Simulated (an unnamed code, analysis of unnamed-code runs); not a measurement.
# Charge state 0 of V_O (F centre) in SiO2 (P3_121)

Aim: the structure, spin and electronic states of V_O (F centre) in SiO2 (P3_121) with charge 0. The model is a cell of 72 host atoms with 1 O taken out.

Main program and level: unnamed code; plane-wave PAW DFT, LDA; relaxation and single points of a defect supercell.

**1. The structure**

The cell holds 71 atoms: 24 Si and 47 O. Its edges and angles: a = 9.736 Å, b = 9.736 Å, c = 10.733 Å, α = 90.0°, β = 90.0°, γ = 120.0°. It derives from SiO2 (space group P3_121). Nearest the centre at fractional (0.294, 0.432, 0.556): Si12 at 1.61 Å, Si27 at 1.61 Å, O30 at 2.61 Å, O13 at 2.61 Å, O6 at 2.62 Å, O31 at 2.63 Å, O17 at 2.65 Å, O7 at 2.65 Å.

As a file:

```xyz
71
Lattice="9.7358 0.0000 0.0000 -4.8679 8.4314 0.0000 0.0000 0.0000 10.7330" Properties=species:S:1:pos:R:3 pbc="T T T"
Si    2.2631    0.0000    1.7888
Si   -1.1316    1.9599    3.5777
Si    1.3024    2.2558    0.0000
O     1.3305    1.1629    1.1859
O     3.1955    0.5708    2.9747
O     2.7758    2.4820    4.7635
O     0.3419    1.7337    4.1806
O    -1.1034    3.0528    2.3918
O     0.7616    3.6449    0.6029
Si    2.2631    0.0000    7.1553
Si   -1.1316    1.9599    8.9441
Si    1.3024    2.2558    5.3665
O     1.3305    1.1629    6.5524
O     3.1955    0.5708    8.3412
O     2.7758    2.4820   10.1300
O     0.3419    1.7337    9.5471
O    -1.1034    3.0528    7.7582
Si   -0.1708    4.2157    1.7888
Si   -3.5655    6.1756    3.5777
Si   -1.1316    6.4715    0.0000
O    -1.1034    5.3786    1.1859
O     0.7616    4.7865    2.9747
O     0.3419    6.6977    4.7635
O    -2.0921    5.9494    4.1806
O    -3.5374    7.2685    2.3918
O    -1.6724    7.8606    0.6029
Si   -0.1708    4.2157    7.1553
Si   -3.5655    6.1756    8.9441
Si   -1.1316    6.4715    5.3665
O    -1.1034    5.3786    6.5524
O     0.7616    4.7865    8.3412
O     0.3419    6.6977   10.1300
O    -2.0921    5.9494    9.5471
O    -3.5374    7.2685    7.7582
O    -1.6724    7.8606    5.9694
Si    7.1310    0.0000    1.7888
Si    3.7363    1.9599    3.5777
Si    6.1703    2.2558    0.0000
O     6.1984    1.1629    1.1859
O     8.0634    0.5708    2.9747
O     7.6437    2.4820    4.7635
O     5.2097    1.7337    4.1806
O     3.7644    3.0528    2.3918
O     5.6295    3.6449    0.6029
Si    7.1310    0.0000    7.1553
Si    3.7363    1.9599    8.9441
Si    6.1703    2.2558    5.3665
O     6.1984    1.1629    6.5524
O     8.0634    0.5708    8.3412
O     7.6437    2.4820   10.1300
O     5.2097    1.7337    9.5471
O     3.7644    3.0528    7.7582
O     5.6295    3.6449    5.9694
Si    4.6971    4.2157    1.7888
Si    1.3024    6.1756    3.5777
Si    3.7363    6.4715    0.0000
O     3.7644    5.3786    1.1859
O     5.6295    4.7865    2.9747
O     5.2097    6.6977    4.7635
O     2.7758    5.9494    4.1806
O     1.3305    7.2685    2.3918
O     3.1955    7.8606    0.6029
Si    4.6971    4.2157    7.1553
Si    1.3024    6.1756    8.9441
Si    3.7363    6.4715    5.3665
O     3.7644    5.3786    6.5524
O     5.6295    4.7865    8.3412
O     5.2097    6.6977   10.1300
O     2.7758    5.9494    9.5471
O     1.3305    7.2685    7.7582
O     3.1955    7.8606    5.9694
```

Known beforehand: the electronic dielectric constant, (2.48, 2.48, 2.52), and the static one, (4.62, 4.62, 4.84), from a response run on this crystal (DFPT, PBEsol) at that run's own cell.

The cell's shortest repeat is 9.7 Å.

**2. Relaxing the atoms, LDA**

Each atom starts 0.05 Å or so off its site in a random direction. Forces are taken at the zone centre alone.

Contents of q0.relax_smeared/input.yaml:

```yaml
crystal:
  lattice:
    - [4.86787855, 0.0, 0.0]
    - [-2.43393927, 4.21570649, 0.0]
    - [0.0, 0.0, 5.36648078]
  atoms:
    - { symbol: Si, position: [0.46491166, 0.0, 0.33333333] }
    - { symbol: Si, position: [0.0, 0.46491166, 0.66666667] }
    - { symbol: Si, position: [0.53508834, 0.53508834, 0.0] }
    - { symbol: O, position: [0.41124689, 0.27585145, 0.22098078] }
    - { symbol: O, position: [0.72414855, 0.13539543, 0.55431411] }
    - { symbol: O, position: [0.86460457, 0.58875311, 0.88764744] }
    - { symbol: O, position: [0.27585145, 0.41124689, 0.77901922] }
    - { symbol: O, position: [0.13539543, 0.72414855, 0.44568589] }
    - { symbol: O, position: [0.58875311, 0.86460457, 0.11235256] }
  supercell: [2, 2, 2]
  defects: [{ vacancy: 17 }]
basis:
  ecutwfc: 420
  xc_grid: 2
hamiltonian:
  xc: lda
kpoints:
  mp_grid: { grid: [1, 1, 1] }
scf:
  occupations: { method: fermi_dirac, width: 0.01 }
  max_iter: 80
output:
  forces: true
  charged_corrections: { epsilon: [2.48, 2.48, 2.52], static_epsilon: [4.62, 4.62, 4.84] }
relax:
  f_tol: 0.01
  max_steps: 80
  random_displacement: { amplitude: 0.05, seed: 7 }
checkpoint:
  write: "../q0.relax_smeared.run"
  compress: false
  write_wavefunctions: true
  write_every: 100000
```

Command:

```
dft run input.yaml --threads 4 --pin off --max-ram 7536MiB --backend cpu --events-out ev --progress --plain --runs-dir out
```

Numbers of over 12 decimals in the logs are rounded to 6 here.

The log of the run:

```text
[... repeated set-up lines and file paths are left out, and long positions are rounded to six places ...]
Engine: dft, aarch64-unknown-linux-gnu
Pseudopotentials: kind: paw
Pseudopotential: Si, paw, valence charge 4, recommended cutoff 420 eV (normal), Si.paw
Pseudopotential: O, paw, valence charge 6, recommended cutoff 420 eV (normal), O.paw
Functional definition: SPW92
  exchange = slater_x
  correlation = pw_c
Crystal: 71 atoms, lattice volume = 881.028 Å³
Basis set: ecut = 420 eV, 17231 PW (Γ), exchange–correlation on 144×144×144 points (8 copies of the dense FFT grid, shifted against one another)
Bands: 260, of which v1, the nominal top of the filled ones, is band 189 counted from 1 (188 counted from 0)
Symmetry: 1 space group operations
k-points: 1
Non-local potential: Si, projectors of the file, l = 0: 2, l = 1: 2, l = 2: 2
Non-local potential: O, projectors of the file, l = 0: 2, l = 1: 2, l = 2: 1
PAW form: soft (Blöchl's): semilocal exchange-correlation on the pseudo side does not see the compensation charge
PAW frozen core: Si, regenerated for the run's functional, and the local potential with it (the file was generated under x = pbe(κ = 0.804, μ = 0.219515), c = pbe(β = 0.066725))
PAW frozen core: O, regenerated for the run's functional, and the local potential with it (the file was generated under x = pbe(κ = 0.804, μ = 0.219515), c = pbe(β = 0.066725))
PAW one-centre angular grid: Si, 110 points (default); XC on 64 Gauss nodes
PAW one-centre angular grid: O, 110 points (default); XC on 64 Gauss nodes
Initial density: superposition of atomic densities (neutral atoms: chi_scale 0, normalization atom), corrected by the library's trained network
Initial wavefunctions: pseudopotential atomic-orbital guess
Functional: x = slater, c = lda
SCF iter   1: F=—  HF=-40783.905982 eV  |F-HF|=—  |Δ(HF+E_count)|=         —  Δρ=1.39e-2  dr2=1.56e0  ethr=1.77e-3  ⟨swp⟩=8.0  Hψ=1359  notcnv=0  defer=7
preconditioner: auto → Resta (q_TF=auto, 2.369 Å⁻¹)  ε∞=3.2  [insulator: Δε(μ)=3.911 eV  Ē_g=16.420 eV  σ=0.010 eV  W_gap=1.00  n_scr=212 (ndim 8)  ℏωp=24.3 eV  f_vac=0.097  D(μ)=0.00/eV (n_scr^D=0)  ε∞_Penn≈3.2]
SCF iter   2: F=—  HF=-40783.459814 eV  |F-HF|=—  |Δ(HF+E_count)|=   4.46e-1  Δρ=3.73e-3  dr2=5.69e-2  ethr=4.13e-4  ⟨swp⟩=2.0  Hψ=448  notcnv=0  defer=64
SCF iter   3: F=—  HF=-40783.446786 eV  |F-HF|=—  |Δ(HF+E_count)|=   1.30e-2  Δρ=1.78e-3  dr2=2.07e-2  ethr=1.51e-5  ⟨swp⟩=3.0  Hψ=341  notcnv=0  defer=64
SCF iter   4: F=—  HF=-40783.441234 eV  |F-HF|=—  |Δ(HF+E_count)|=   5.55e-3  Δρ=2.90e-4  dr2=7.19e-4  ethr=5.47e-6  ⟨swp⟩=3.0  Hψ=346  notcnv=0  defer=64
SCF iter   5: F=—  HF=-40783.441507 eV  |F-HF|=—  |Δ(HF+E_count)|=   2.73e-4  Δρ=1.99e-4  dr2=2.74e-4  ethr=1.90e-7  ⟨swp⟩=2.0  Hψ=448  notcnv=0  defer=64
SCF iter   6: F=—  HF=-40783.441467 eV  |F-HF|=—  |Δ(HF+E_count)|=   4.02e-5  Δρ=2.48e-5  dr2=6.17e-6  ethr=7.24e-8  ⟨swp⟩=2.0  Hψ=344  notcnv=0  defer=64
SCF iter   7: F=-40783.441468 eV  HF=-40783.441469 eV  |F-HF|=8.19e-7  |Δ(HF+E_count)|=   2.37e-6  Δρ=1.39e-5  dr2=1.25e-6  ethr=6.61e-10  ⟨swp⟩=4.0  Hψ=784  notcnv=0
SCF 1 converged in 7 iterations: F = -40783.441468 eV  dr2 = 1.25e-6
  greatest PAW one-centre occupation: 0.862 electrons in one spin orbital (limit 2), on the O atom at site 32 (counted from 0), in its partial waves of l = 0
relax step   1: F+E_penalty+E_count = -40783.44146825 eV  Δ(F+E_penalty+E_count) = +0.000e0 eV  max|allowed force component| = 3.537e0 eV/Å  Δτ_max = 0.0000 Å  (7 SCF iters, dr2 threshold 2.50e-6 eV, accepted)
[... the SCF cycles and remarks between the steps are left out from here to the last step ...]
relax step   2: F+E_penalty+E_count = -40785.69777972 eV  Δ(F+E_penalty+E_count) = -2.256e0 eV  max|allowed force component| = 2.068e0 eV/Å  Δτ_max = 0.1872 Å  (6 SCF iters, dr2 threshold 1.00e-4 eV, accepted)
relax step   3: F+E_penalty+E_count = -40786.92977210 eV  Δ(F+E_penalty+E_count) = -1.232e0 eV  max|allowed force component| = 7.606e-1 eV/Å  Δτ_max = 0.2000 Å  (6 SCF iters, dr2 threshold 1.00e-4 eV, accepted)
relax step   4: F+E_penalty+E_count = -40787.20111538 eV  Δ(F+E_penalty+E_count) = -2.713e-1 eV  max|allowed force component| = 1.493e-1 eV/Å  Δτ_max = 0.2000 Å  (6 SCF iters, dr2 threshold 7.83e-5 eV, accepted)
relax step   5: F+E_penalty+E_count = -40787.21139096 eV  Δ(F+E_penalty+E_count) = -1.028e-2 eV  max|allowed force component| = 2.148e-1 eV/Å  Δτ_max = 0.0880 Å  (7 SCF iters, dr2 threshold 1.39e-6 eV, accepted)
relax step   6: F+E_penalty+E_count = -40787.21677958 eV  Δ(F+E_penalty+E_count) = -5.389e-3 eV  max|allowed force component| = 6.709e-2 eV/Å  Δτ_max = 0.0203 Å  (5 SCF iters, dr2 threshold 2.88e-6 eV, accepted)
relax step   7: F+E_penalty+E_count = -40787.21731872 eV  Δ(F+E_penalty+E_count) = -5.391e-4 eV  max|allowed force component| = 2.939e-2 eV/Å  Δτ_max = 0.0142 Å  (5 SCF iters, dr2 threshold 4.39e-7 eV, accepted)
relax step   8: F+E_penalty+E_count = -40787.21744541 eV  Δ(F+E_penalty+E_count) = -1.267e-4 eV  max|allowed force component| = 1.561e-2 eV/Å  Δτ_max = 0.0062 Å  (6 SCF iters, accepted)
SCF iter   1: F=—  HF=-40787.217304 eV  |F-HF|=—  |Δ(HF+E_count)|=         —  Δρ=1.57e-4  dr2=1.60e-4  ethr=4.58e-7  ⟨swp⟩=5.0  Hψ=620  notcnv=0  defer=62
SCF iter   2: F=—  HF=-40787.217239 eV  |F-HF|=—  |Δ(HF+E_count)|=   6.45e-5  Δρ=8.14e-5  dr2=4.13e-5  ethr=4.24e-8  ⟨swp⟩=2.0  Hψ=394  notcnv=0  defer=62
SCF iter   3: F=—  HF=-40787.217487 eV  |F-HF|=—  |Δ(HF+E_count)|=   2.47e-4  Δρ=1.64e-5  dr2=1.52e-6  ethr=1.09e-8  ⟨swp⟩=2.0  Hψ=343  notcnv=0  defer=62
SCF iter   4: F=—  HF=-40787.217486 eV  |F-HF|=—  |Δ(HF+E_count)|=   3.24e-7  Δρ=5.89e-6  dr2=2.15e-7  ethr=4.01e-10  ⟨swp⟩=2.0  Hψ=385  notcnv=0  defer=62
SCF iter   5: F=-40787.217486 eV  HF=-40787.217486 eV  |F-HF|=8.18e-9  |Δ(HF+E_count)|=   2.88e-8  Δρ=1.63e-6  dr2=2.27e-8  ethr=2.65e-11  ⟨swp⟩=4.0  Hψ=776  notcnv=0
SCF 9 converged in 5 iterations: F = -40787.217486 eV  dr2 = 2.27e-8
relax step   9: F+E_penalty+E_count = -40787.21748628 eV  Δ(F+E_penalty+E_count) = -4.087e-5 eV  max|allowed force component| = 1.519e-3 eV/Å  Δτ_max = 0.0028 Å  (5 SCF iters, accepted)
NSCF: frozen V_eff on 1 k-points
the band table was solved once a step of the walk had ended and its energy, with any forces and stress, was formed, with the checks that follow a solve (1177 applications of the Hamiltonian). They found nothing against the state; [...]
SCF converged after 5 iterations
Free energy (F): -40787.217486 eV
Harris-Foulkes:  -40787.217486 eV  (|F-HF|=8.18e-9)
Internal energy: -40787.217486 eV  (E = F + TS)
E sigma→0 (E₀):  -40787.217486 eV
Fermi energy:    5.584100 eV
--- Per-component energies (eV) ---
  E_band       = -1642.530585
  E_kinetic    = 9436.584312
  E_local      = -22919.644674  (includes V_loc(G=0)·N_el)
  E_nonlocal   = 2964.565523
  E_hartree    = 8147.169807
  E_xc         = -4748.768770
  E_vxc        = -5549.061899  (∫ρ·V_xc dr)
  E_paw        = -18644.305832  (= ΣΔE_a)
  E_vpaw       = -1869.440104  (= ΣTr[D̂ρ^β])
  E_aug_tail   = 0.124658  (compensation charges beyond the density's cutoff)
  E_ewald      = -15029.521757
  E_core_change = 6.579247  (= ΣΔE_core)
  E_smearing   = -0.000000  (= −TS)
  E_closure    = 0.000000  (closes the sum)
  Σ components = -40787.217486   (vs F -40787.217486, Δ=0.00e0)
--- Forces (eV/Å), atoms counted from 1 ---
  atom   1  Si    -0.00002387    -0.00032834    -0.00034538
  atom   2  Si    -0.00093905     0.00023258    -0.00133331
  [... 3 atoms left out ...]
  atom   6  O      0.00000299     0.00081663     0.00074164
  atom   7  O     -0.00014612     0.00025116     0.00056770
  [... 4 atoms left out ...]
  atom  12  Si    -0.00016039    -0.00102361     0.00070899
  atom  13  O     -0.00026019     0.00151933    -0.00006961
  [... 3 atoms left out ...]
  atom  17  O     -0.00015426     0.00002698    -0.00073073
  [... 4 atoms left out ...]
  atom  22  O      0.00038191     0.00008191    -0.00028110
  [... 4 atoms left out ...]
  atom  27  Si     0.00016085     0.00003622    -0.00002986
  [... 2 atoms left out ...]
  atom  30  O      0.00044393    -0.00017232     0.00002890
  atom  31  O      0.00015592    -0.00129948    -0.00091903
  [... 9 atoms left out ...]
  atom  41  O      0.00003733    -0.00021158     0.00062137
  [... 30 atoms left out ...]
  max |Σ_I F_I| component: 1.63e-5 eV/Å
--- Band table (eV) ---
  k-point 0: bands = ["-16.8166", "-16.3643", "-16.3396", "-16.3008", [... 252 left out ...] "13.9266", "14.0037", "14.0751", "14.1079"]
--- Relaxed structure (9 steps of the walk, 9 accepted, 0 SCFs on fresh bases) ---
  F+E_penalty+E_count = -40787.21748628 eV   max|allowed force component| = 1.519e-3 eV/Å
  atoms:
    - { symbol: Si, position: [0.232399, -0.002691, 0.168378] }
    - { symbol: Si, position: [-0.001700, 0.237057, 0.337439] }
    [... 3 atoms left out ...]
    - { symbol: O, position: [0.429853, 0.317629, 0.445897] }
    - { symbol: O, position: [0.135106, 0.220719, 0.406839] }
    [... 4 atoms left out ...]
    - { symbol: Si, position: [0.267128, 0.280792, 0.517066] }
    - { symbol: O, position: [0.215269, 0.130467, 0.608373] }
    [... 3 atoms left out ...]
    - { symbol: O, position: [0.075086, 0.355073, 0.716674] }
    [... 4 atoms left out ...]
    - { symbol: O, position: [0.367881, 0.572648, 0.276492] }
    [... 4 atoms left out ...]
    - { symbol: Si, position: [0.245604, 0.467935, 0.650478] }
    [... 2 atoms left out ...]
    - { symbol: O, position: [0.226770, 0.603463, 0.579427] }
    - { symbol: O, position: [0.375654, 0.553707, 0.761572] }
    [... 9 atoms left out ...]
    - { symbol: O, position: [0.919073, 0.296730, 0.439071] }
    [... 30 atoms left out ...]
```

It took 31 s on 4 threads of Arm Neoverse V2, shared host; peak memory 0.88 GiB.

Step by step:

```csv
step,energy less that of the first step (eV),largest force component (eV/Å)
1,0.0000,3.5368
2,-2.2563,2.0680
3,-3.4883,0.7606
4,-3.7596,0.1493
5,-3.7699,0.2148
6,-3.7753,0.0671
7,-3.7759,0.0294
8,-3.7760,0.0156
9,-3.7760,0.0015
```

The atoms that moved most (Å, from the sites as typed, ahead of the random displacement, the mean shift of all atoms taken out):

```csv
atom,dx,dy,dz,length
O30,0.371,-0.287,-0.333,0.575
Si27,0.282,-0.267,-0.173,0.425
O35,0.054,-0.246,0.159,0.298
O31,0.198,-0.114,-0.167,0.283
O7,-0.103,0.131,0.186,0.250
O6,-0.139,0.200,0.023,0.245
Si12,-0.071,0.115,0.184,0.228
O23,-0.006,0.151,-0.144,0.209
```

The largest force component ends at 0.0015 eV/Å, within the tolerance of 0.01 eV/Å. The energy fell by 3.78 eV, counted from the randomly displaced start.

Neighbours of the ideal centre at the end:

```csv
atom,distance (Å)
Si27,1.239
Si12,1.425
O30,2.090
O6,2.421
O31,2.439
O7,2.454
O17,2.547
O13,2.698
```

Among the atoms that came to bonding distance: Si12–Si27 2.41 Å (from 3.04).

[end of part 1 of 2]

[Logs are printed without paths, hosts, clocks, repeated set-up lines and the standing remarks that a program may print on its own settings, such as how far it seeks lower states.]

[Hosts, paths, dates, database ids (printed as entryN), source tags and the programs' standing remarks are cut or masked in the printed files.]

[A defect's name tells the site on which it was built; relaxed atoms can leave that site.]

[For some hosts the program warned that the k-mesh of the response run may be too coarse for force constants and the static dielectric constant; such warnings are not shown here.]
